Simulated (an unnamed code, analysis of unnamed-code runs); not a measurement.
# Capture and optical transitions at V_O (site 1) in TaAlO4 (C2/m) (+1/0), part 2 of 3

Aim: the energy curves of two charge states of V_O (site 1) in TaAlO4 (C2/m) along the line between their structures, and what follows for transitions and capture. Model: a cell of 144 host atoms with 1 O taken out, both states relaxed beforehand.

unnamed code; plane-wave PAW DFT, LDA; two charge states of a defect supercell on the line between their minima, with what follows for optical transitions and capture.

So far. Step 3 (Single points along the line): On a common scale the upper curve is charge +1 with an electron at the conduction bottom, so its minimum is set 1.52 eV (gap less level) over that of charge 0. Step 4 (The curves put together): ΔQ = 3.145 amu½ Å, ΔR = 0.426 Å, so the mode's mass is 54.5 amu. Point groups read at 0.1 Å tolerance: 1 (lower state), 1 (upper state).

### 5. Vertical changes of charge, corrected

Level of this step: place-levels on LDA runs: charge-transition levels and formation energies with image-charge correction and potential alignment at the atomic sites (unnamed code).

In an optical transition the ions can't follow, so only the electrons screen the change of charge; place-levels corrects the end points with that in mind.

cc1.vertical.yaml

```yaml
host:
  run: host.point.run
  levels_from: { run: edges.point.run }
states: [qp1_M1.point.run, q0.point.run]
geometry_from:
  qp1_M1.point.run: qp1_M1.relax_smeared.run
  q0.point.run: q0.relax_smeared.run
  host.point.run: host.relax.run
  cc1.qp1_M1.l1.run: qp1_M1.relax_smeared.run
  cc1.q0.l0.run: q0.relax_smeared.run
chemical_potentials:
  O:
    energy: -552.351713
    dataset: "<sha256 of the dataset>"
epsilon:
  - [3.73, 0.0, 0.13]
  - [0.0, 4.06, 0.0]
  - [0.13, 0.0, 3.92]
static_epsilon:
  - [9.93, 0.0, 0.99]
  - [0.0, 13.23, 0.0]
  - [0.99, 0.0, 9.87]
vertical:
  - { from: cc1.qp1_M1.l1.run, to: cc1.q0.l1.run, alignment: { sites: { defect_position: [0.31406, 0.44218, 0.56699] } } }
  - { from: cc1.q0.l0.run, to: cc1.qp1_M1.l0.run, alignment: { sites: { defect_position: [0.31406, 0.44218, 0.56699] } } }
```

Launch:

```sh
$ dft place-levels cc1.vertical.yaml -- --threads 4 --pin off --max-ram 15073MiB
```

Numbers of over 12 decimals in the logs are rounded to 6 here.

Log:

```text
[...]
(+1/0) 2.588 eV above the valence edge, 1.518 eV under the conduction edge
formation energy of charge +1: +4.302 eV with the Fermi level at the valence edge
formation energy of charge 0: +6.890 eV with the Fermi level at the valence edge
vertical +1 to 0: -0.535 eV against the conduction edge, +3.572 eV against the valence edge
  from vertical[0].from (cc1.qp1_M1.l1.run) to vertical[0].to (cc1.q0.l1.run): correction +0.168 eV (with -0.001 eV of the moments' energy among images, +0.001 omitted), at epsilon [[3.73, 0, 0.13], [0, 4.06, 0], [0.13, 0, 3.92]], the first's at [[9.93, 0, [...]
  one-particle level at charge +1: +2.726 eV over the valence edge, correction -0.254 eV
  of that level: its mesh has one k-point along a cell vector, or a list of points, so that it can be tenths of an eV off: output.eigenstates.nscf_kmesh removes part of the error, and two divisions an axis in kpoints.mp_grid remove most of it
  one-particle level at charge 0: +4.418 eV over the valence edge, correction +0.590 eV
[...]
charge 0: +0.000 eV for its dipole among its images, +0.000 omitted
  of states[0] (qp1_M1.point.run): how wide its charge is, is not read beside other atoms or cores, and a band state would take no correction. [...]
  of states[1] (q0.point.run): its only k-point is the zone centre, where a defect's energies can be off by tenths of an eV or more: see "From the zone centre to a mesh" in the quickstart
  of vertical[0].from (cc1.qp1_M1.l1.run): its only k-point is the zone centre, where a defect's energies can be off by tenths of an eV or more: see "From the zone centre to a mesh" in the quickstart; stability_check_not_made
  of vertical[0].to (cc1.q0.l1.run): its only k-point is the zone centre, where a defect's energies can be off by tenths of an eV or more: see "From the zone centre to a mesh" in the quickstart
  of vertical[1].from (cc1.q0.l0.run): its only k-point is the zone centre, where a defect's energies can be off by tenths of an eV or more: see "From the zone centre to a mesh" in the quickstart
  of vertical[1].to (cc1.qp1_M1.l0.run): its only k-point is the zone centre, where a defect's energies can be off by tenths of an eV or more: see "From the zone centre to a mesh" in the quickstart; stability_check_not_made
```

Run time: 0.54 s. Hardware: 4 threads of Arm Neoverse V1, shared host.

Vertical changes of charge, corrected (eV). The first two columns give the cost with the electron taken from or given to that edge; the vertical level is the first column, with its sign turned where an electron leaves. One-particle levels count from the valence top, with their correction in brackets; a star marks one that the program finds not clear of the host's bands.

| charges | cost, electron at the valence top | cost, electron at the conduction bottom | correction | one-particle level, first charge | second charge |
| --- | --- | --- | --- | --- | --- |
| +1 to 0 | 3.57 | -0.53 | 0.17 | 2.73 (-0.25) | 4.42 (+0.59) * |
| 0 to +1 | -1.51 | 2.60 | 0.38 | 2.48 (+0.05) | 0.61 (-0.80) |

### 6. Orbitals for the electron–phonon coupling

The coupling needs overlaps of orbitals at neighbouring structures, which the program takes from norm-conserving runs with a tight threshold. They are made at the minimum of charge 0, the less charged state, and at four steps along the line, two short and two twice as long. The cutoff is set under the files' recommended 1143 eV to save time; its effect on the coupling is not tested here.

The input cc1.nc0/input.yaml has the atoms of cc1.q0.l0/input.yaml; these sections differ:

```yaml
crystal:
  symmetry: { detect: false }
basis:
  xc_grid: 2
  ecutwfc: 820
hamiltonian:
  xc: lda
  pseudopotentials: { kind: nc }
scf:
  occupations: { method: fermi_dirac, width: 0.01 }
  max_iter: 120
  lower_state_search: "off"
  n_extra_bands: 117
  convergence: { dr2_threshold: "1.0e-12 eV" }
output:
  orbitals: { bands: [v30, c30], seedname: "../cc1.nc0" }
  eigenstates: { localisation: true }
checkpoint:
  write: "../cc1.nc0.run"
  compress: false
  write_wavefunctions: true
  write_every: 100000
```

Left out against it: crystal.host.

Launch:

```sh
$ dft run input.yaml --threads 4 --pin off --max-ram 15073MiB --backend cpu --events-out ev --progress --plain --runs-dir out
```

Log:

```text
[...]
Warning: basis.ecutwfc = 820 eV is below the records' recommended 1142.878222 eV, and the density's cutoff is lower with it unless basis.ecutrho_ratio is high enough to keep the records' density cutoff: compare with a run at a higher cutoff
[...]
Crystal: 143 atoms, lattice volume = 1653.765 Å³
Basis set: ecut = 820 eV, 88201 PW (Γ), exchange–correlation on 216×240×240 points (8 copies of the dense FFT grid, shifted against one another)
Bands: 594, of which v1, the nominal top of the filled ones, is band 477 counted from 1 (476 counted from 0)
Symmetry: 1 space group operations
k-points: 1
[...]
SCF iter   1: F=—  HF=-87034.027906 eV  |F-HF|=—  |Δ(HF+E_count)|=         —  Δρ=8.46e-2  dr2=1.16e2  ethr=3.10e-3  ⟨swp⟩=9.0  Hψ=2657  notcnv=0  defer=97
[...]
SCF iter  21: F=-86992.529165 eV  HF=-86992.529165 eV  |F-HF|=1.46e-11  |Δ(HF+E_count)|=  1.46e-11  Δρ=2.76e-9  dr2=2.05e-13  ethr=1.00e-12  ⟨swp⟩=13.0  Hψ=3016  notcnv=0
Converged-ψ floor refinement (derivative, response, wavefunction or occupation consumer): ⟨swp⟩=12.0  Hψ=1955  notcnv=0
SCF 1 converged in 21 iterations: F = -86992.529165 eV  dr2 = 2.05e-13
SCF converged after 21 iterations
Free energy (F): -86992.529165 eV
[...]
Internal energy: -86992.529165 eV  (E = F + TS)
E sigma→0 (E₀):  -86992.529165 eV
Fermi energy:    9.794870 eV
[...]
--- Band table (eV) ---
[...]
```

Run time: 3 min. Hardware: 4 threads; peak memory 5.2 GiB.

Levels next to the filling edge (bands from 0):

| spin | band | energy (eV) | occupation | spread over (atoms) |
| --- | --- | --- | --- | --- |
| both | 471 | 6.342 | 2.00 | 46.2 |
| both | 472 | 6.354 | 2.00 | 37.7 |
| both | 473 | 6.357 | 2.00 | 41.5 |
| both | 474 | 6.452 | 2.00 | 59.9 |
| both | 475 | 6.459 | 2.00 | 64.5 |
| both | 476 | 9.008 | 2.00 | 5.7 |
| both | 477 | 10.581 | 0.00 | 5.7 |
| both | 478 | 10.674 | 0.00 | 51.2 |
| both | 479 | 10.761 | 0.00 | 47.2 |
| both | 480 | 10.939 | 0.00 | 41.6 |
| both | 481 | 10.995 | 0.00 | 38.9 |

The displaced runs:

| Q (amu½ Å) | outcome | energy less the first (meV) | time |
| --- | --- | --- | --- |
| -0.2930 | converged | 11.40 | 2.6 min |
| -0.1465 | converged | 3.99 | 2.6 min |
| 0.1465 | converged | -0.60 | 2.6 min |
| 0.2930 | converged | 2.14 | 2.9 min |

### 7. The coupling

The slope of the matrix element between the defect level and the band-edge states, along the line, is the coupling that drives capture.

cc1.yaml

```yaml
reference: cc1.nc0.orbitals
displaced: [cc1.nc1.orbitals, cc1.nc2.orbitals, cc1.nc3.orbitals, cc1.nc4.orbitals]
states: [v8, c8]
```

Launch:

```sh
$ dft overlap-orbitals cc1.yaml
```

Log:

```text
5 exports of 60 bands, 1 k-points, 1 spin channels
  cc1.nc1.orbitals: displacement 0.0397 Å, of one atom 0.0240 Å at most, of the centre of mass 0.0000 Å (removed); Q -0.29301 amu^1/2 Å
[...]
electron–phonon couplings W at the reference, in eV/(amu^1/2 Å), by a polynomial of degree 3 in Q (geometries fitted: 4); the fit error is an estimate, the difference from a quadratic fit; collinearity error 7.6e-8
k-point 0 (0.0000, 0.0000, 0.0000)
  state  energy (eV)  occupation  completeness       dE/dQ
  v8          6.3130      2.0000      0.999915    -0.01371
  v7          6.3335      2.0000      0.999868    -0.00467
  v6          6.3423      2.0000      0.999924    -0.01537
  v5          6.3545      2.0000      0.999856    -0.01404
  v4          6.3573      2.0000      0.999835    -0.00164
  v3          6.4524      2.0000      0.999893    -0.01057
  v2          6.4592      2.0000      0.999911    -0.01109
  v1          9.0085      2.0000      0.999324     0.50379
  c1         10.5812      0.0000      0.999082     0.22836
  c2         10.6741      0.0000      0.999949    -0.00965
  c3         10.7605      0.0000      0.999915    -0.00481
  c4         10.9393      0.0000      0.999936    -0.01380
  c5         10.9945      0.0000      0.999877     0.01156
  c6         11.0421      0.0000      0.999886    -0.00006
  c7         11.0545      0.0000      0.999878    -0.00920
  c8         11.0706      0.0000      0.999954    -0.00643
  pair         difference (eV)         |W| |W corrected|   fit error   |W| (eV per Å of the norm)  derivative coupling of corrected W (1/(amu^1/2 Å))
  c1 c6                 0.4608    0.047762      0.047777    0.000043                     0.352472             0.103673
[...]
v1 c7                 2.0460    0.020479      0.020347    0.000056                     0.151129             0.009945
[...]
v5 v3                 0.0979    0.016688      0.016687    0.000010                     0.123153             0.170517
[...]
largest fit error between levels: 0.000056 eV/(amu^1/2 Å)
written to cc1.orbital_overlaps
```

It took 0.87 s on 4 threads.

W = d⟨defect|H|band⟩/dQ in eV amu⁻½ Å⁻¹, root mean square over the states named: the first spread-out states under and over the defect level, with partners within 0.06 eV, five at most; they need not be the host's band edges:

| carrier | spin | defect level | edge states | \|W\| | \|W\| with the projectors' correction | fit error | slope of the defect level (same unit) |
| --- | --- | --- | --- | --- | --- | --- | --- |
| hole | both | v1 | v2 v3 | 0.00822 | 0.00844 | 1.4e-5 | 0.504 |
| electron | both | v1 | c2 | 4.5e-5 | 4.6e-5 | 3.0e-7 | 0.504 |

The largest couplings of the defect level to single states of the window: c7 (+2.05 eV) 0.020, v5 (-2.65 eV) 0.015, v3 (-2.56 eV) 0.012, v7 (-2.67 eV) 0.0078, c8 (+2.06 eV) 0.0073.

### 8. Masses of the carriers

A charged centre draws or repels the carrier, by a factor that depends on its mass.

masses/input.yaml

```yaml
crystal:
  lattice:
    - [6.0258864312, -1.8749536626, 0.0010164962]
    - [6.0258864312, 1.8749536626, 0.0010164962]
    - [-1.9513891094, 0.0, 6.0985647023]
  atoms:
    - { symbol: Ta, position: [0.1059371375, 0.1059371375, 0.2319801853] }
    - { symbol: Ta, position: [0.8940628625, 0.8940628625, 0.7680198147] }
    - { symbol: Al, position: [0.2008245146, 0.2008245146, 0.8209690478] }
    - { symbol: Al, position: [0.7991754854, 0.7991754854, 0.1790309522] }
    - { symbol: O, position: [0.6420509559, 0.6420509559, 0.2019629003] }
    - { symbol: O, position: [0.3579490441, 0.3579490441, 0.7980370997] }
    - { symbol: O, position: [0.0578199708, 0.0578199708, 0.8660203206] }
    - { symbol: O, position: [0.9421800292, 0.9421800292, 0.1339796794] }
    - { symbol: O, position: [0.8586415088, 0.8586415088, 0.4736912788] }
    - { symbol: O, position: [0.1413584912, 0.1413584912, 0.5263087212] }
    - { symbol: O, position: [0.737372956, 0.737372956, 0.8578353783] }
    - { symbol: O, position: [0.262627044, 0.262627044, 0.1421646217] }
basis:
  ecutwfc: 420
  xc_grid: 2
hamiltonian:
  xc: lda
kpoints:
  mp_grid: { grid: [8, 8, 5] }
scf:
  occupations: { method: fixed }
  n_extra_bands: 6
  self_checks: high
output:
  eigenstates:
    kpoints:
      - [0.291667, -0.302083, -0.5]
      - [0.32043849, -0.27331151, -0.5093172]
      - [0.26289551, -0.33085449, -0.4906828]
      - [0.28271476, -0.29313076, -0.5]
      - [0.30061924, -0.31103524, -0.5]
      - [0.29167185, -0.30207815, -0.4708815]
      - [0.29166215, -0.30208785, -0.5291185]
      - [0.0, 0.0, 0.5]
      - [0.02877149, 0.02877149, 0.4906828]
      - [-0.02877149, -0.02877149, 0.5093172]
      - [-0.00895224, 0.00895224, 0.5]
      - [0.00895224, -0.00895224, 0.5]
      - [4.85e-06, 4.85e-06, 0.5291185]
      - [-4.85e-06, -4.85e-06, 0.4708815]
checkpoint:
  read: "../edges.run"
```

Launch:

```sh
$ dft run input.yaml --threads 4 --pin off --max-ram 15073MiB --backend cpu --events-out ev --progress --plain --runs-dir out
```

Log:

```text
[...]
Crystal: 12 atoms, lattice volume = 137.814 Å³
Basis set: ecut = 420 eV, 2713 PW (Γ), exchange–correlation on 90×90×90 points (8 copies of the dense FFT grid, shifted against one another)
Bands: 46, of which v1, the nominal top of the filled ones, is band 40 counted from 1 (39 counted from 0)
Symmetry: 4 space group operations
[...]
k-points: 93 of 320
[...]
SCF 1 converged in 2 iterations: F = -24849.154594 eV  dr2 = 2.06e-8
[...]
NSCF: frozen V_eff on 14 k-points
SCF converged after 2 iterations
Free energy (F): -24849.154594 eV
[...]
Internal energy: -24849.154594 eV  (E = F + TS)
E sigma→0 (E₀):  -24849.154594 eV
Fermi energy:    6.638445 eV
[...]
--- Band table (eV; the first three rows and the last of 93) ---
[...]
[... further k-points left out ...]
```

It took 5.5 s on 4 threads; peak memory 0.71 GiB; 21 s of CPU time.

Second differences of the edge levels at 0.03 Å⁻¹, averaged as inverse masses over directions and degenerate bands, give 1.16 mₑ for electrons and 2.57 mₑ for holes (no spin–orbit coupling). They enter the Sommerfeld factor and the thermal velocity alone.

(Part 2 of 3 ends here.)

[Logs are printed without paths, hosts, clocks, repeated set-up lines and the standing remarks that a program may print on its own settings, such as how far it seeks lower states.]

[Hosts, paths, dates, database ids (printed as entryN), source tags and the programs' standing remarks are cut or masked in the printed files.]

[For some hosts the program warned that the k-mesh of the response run may be too coarse for force constants and the static dielectric constant; such warnings are not shown here.]
